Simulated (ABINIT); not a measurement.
An input for ABINIT 10.8.3 (TlBr (Pm-3m)):

```
acell 3*1.0 Angstrom
rprim 
  3.980000000000 0.000000000000 0.000000000000
  0.000000000000 3.980000000000 0.000000000000
  0.000000000000 0.000000000000 3.980000000000
ntypat 2
znucl 81 35
natom 2
typat 1 2
xred 
  0.000000000000 0.000000000000 0.000000000000
  0.500000000000 0.500000000000 0.500000000000
pp_dirpath "pseudos"
pseudos "Tl.upf, Br.upf"
ecut 34
ngkpt 4 4 4
nshiftk 1
shiftk 0 0 0
kptopt 1
chksymbreak 0
iscf -2
irdden 1
istwfk *1
nband 81
nbdbuf 6
tolwfr 1e-09
nstep 60
prtvol 0
indata_prefix "in"
outdata_prefix "out"
tmpdata_prefix "tmp"
```

```sh
OMP_NUM_THREADS=1 mpirun -n 8 abinit run.abi > log
```

Question: How long will it take on 8 MPI ranks of AMD EPYC 7R43, shared host, and how much memory?

It took 29 s; on shared hardware allow 14 s to 57 s. Peak host memory was 0.6 GiB.

[Paths, hosts, dates, memory and timing lines, banners, echoed tables and standing remarks are left out of the program output.]

[Logs are printed without paths, hosts, clocks, repeated set-up lines and the standing remarks that a program may print on its own settings, such as how far it seeks lower states.]

[Runs of the session that timed out or met a known fault of the program may be left out.]

[Hosts, paths, dates, database ids (printed as entryN), source tags and the programs' standing remarks are cut or masked in the printed files.]

[G0W0 gaps are taken among the corrected bands and points alone; a level outside them can change the order at an edge.]

[Where the unnamed code stands beside ABINIT at settings called matched, ABINIT's density can come from a denser mesh and the files from another edition; pairs whose starting gaps differed by over 0.03 eV were left out, so agreement reads better than it is.]
